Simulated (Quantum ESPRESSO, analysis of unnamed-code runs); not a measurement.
Entries from a set of simulations; values are calculated unless marked as measured. Some values are withheld and marked by numbers in brackets.

**AlP (F-43m):H_i (+1), modes by finite differences (Quantum ESPRESSO)**

The cell holds 55 atoms: 27 Al, 27 P and 1 H. Its edges and angles: a = 11.681 Å, b = 11.681 Å, c = 11.681 Å, α = 60.0°, β = 60.0°, γ = 60.0°. It derives from AlP. Nearest the centre at fractional (0.375, 0.375, 0.542): H55 at 0.18 Å, P28 at 1.59 Å, Al29 at 1.74 Å, P30 at 3.05 Å, P12 at 3.05 Å, P24 at 3.06 Å, Al45 at 3.12 Å, Al27 at 3.13 Å. The cell carries charge +1.

- method: Quantum ESPRESSO plane-wave DFT, PBE, PseudoDojo 0.4.1 SR PBE standard potentials; relaxation of all atoms of a defect supercell at fixed charge in a uniform background (and 2 further levels or steps)
- program: Quantum ESPRESSO 7.5 and analysis of the unnamed code runs 0.2.0
- settings of one run: cutoff 979.61 eV, 116 bands, potential files P: P.upf, H: H.upf, Al: Al.upf, valence P: 5.0, H: 1.0, Al: 3.0 e, potential kinds P: nc, H: nc, Al: nc
- cost: 37 runs, 41 min in all on 4 MPI ranks of Arm Neoverse V1, shared host (the runs of this entry)
- notes: The cell carries charge +1 in a uniform background. The program’s warnings: negative rho. Limits: harmonic modes at zero temperature, one cell at the zone centre, and PBE’s own bond lengths, which move frequencies by a few per cent; hydrogen in a bridge or a short hydrogen bond is strongly anharmonic, and modes on the outer displaced atoms depend on the cut.
- atoms displaced: 6
- highest modes: [1]
- highest mode lies on: H55, share 0.98

Fill in the bracketed values.

[1] highest modes (H_i (bond centre, by P)): 2354, 445 (2 modes), 382, 380 cm⁻¹. The highest mode lies at 2354 cm⁻¹, with a share of 0.98 on H55.

[Hosts, paths, dates, database ids (printed as entryN), source tags and the programs' standing remarks are cut or masked in the printed files.]
